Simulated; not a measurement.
# CaF2 (Fluorite, Fm-3m): gap on mesh against volume, fitted and tested on a withheld row

System: CaF2 (Fluorite, Fm-3m), 2 F and 1 Ca in the cell. From the study “Phonons of CaF2 (Fluorite, Fm-3m) against volume”.

Method: DFT PBE, scalar-relativistic, plane waves, PAW; PAW set soft_1. Settings shared by all rows: cutoff 420 eV, 8×8×8 k-mesh. Only the zone centre was solved, so an instability at another wavevector cannot show here.

Each row is one cell with its response, relaxed at fixed volume as far as symmetry leaves anything free; energies are extrapolated to zero smearing, and E0 is that at rest; shape and atoms are relaxed in each cell where symmetry leaves them free.

Results; the value marked ? is withheld:

| volume (Å³/atom) | gap on mesh (eV) |
| --- | --- |
| 12.553 | 7.7814 |
| 12.832 | 7.6435 |
| 13.111 | 7.5107 |
| 13.39 | 7.3831 |
| 13.669 | 7.2597 |
| 13.809 | ? |
| 13.948 | 7.1407 |
| 14.227 | 7.0257 |
| 14.506 | 6.9153 |
| 14.785 | 6.8082 |

Q: Fit the rows given and predict the gap on mesh at volume = 13.809 Å³/atom.

**Law.** While the same band edges bound the gap, it moves smoothly with the deformation; a parabola in u = ln(V/13.809) holds the slope and its change. In symbols, E_g = c0 + c1 u + c2 u², with gap on mesh in eV.

**Fit.** Least squares on 9 rows gives c0 = 7.19942, c1 = -5.88488 and c2 = 2.28417.

| volume (Å³/atom) | u | computed | fit | computed − fit |
| --- | --- | --- | --- | --- |
| 12.553 | -0.095361 | 7.7814 | 7.78138 | 0.00002 |
| 12.832 | -0.073379 | 7.6435 | 7.64354 | -0.00004 |
| 13.111 | -0.051869 | 7.5107 | 7.51081 | -0.00011 |
| 13.39 | -0.030812 | 7.3831 | 7.38292 | 0.00018 |
| 13.669 | -0.01019 | 7.2597 | 7.25962 | 0.00008 |
| 13.948 | 0.010016 | 7.1407 | 7.14071 | -0.00001 |
| 14.227 | 0.029821 | 7.0257 | 7.02596 | -0.00026 |
| 14.506 | 0.049242 | 6.9153 | 6.91518 | 0.00012 |
| 14.785 | 0.068293 | 6.8082 | 6.80818 | 0.00002 |

The slope at u = 0 is -5.88 eV per unit of ln V, the volume deformation potential of the gap.

**Prediction.** At volume = 13.809 Å³/atom, u = 0, so the law predicts 7.19942 eV. The computed value is 7.1996 eV, 0.00018 above the prediction (under 0.1 % of it). The row lies between fitted rows, so this is an interpolation. The miss is 1.5 times the rms residual of the fit, 0.00012.

Measured cost of this study's runs, whether or not they are used above (PBE, CaF2, 3 atoms, k-mesh 8×8×8, cutoff 420 eV), all on 4 threads of Arm Neoverse V1, shared host:

| run | runs | wall time |
| --- | --- | --- |
| cell relaxation | 2 | 1.5 to 2.7 s each |
| DFPT phonons and Raman tensors | 1 | 76 s |
| SCF | 9 | 0.51 to 0.58 s each |
| DFPT phonons | 9 | 8.8 to 10 s each |

[Hosts, paths, dates, database ids (printed as entryN), source tags and the programs' standing remarks are cut or masked in the printed files.]
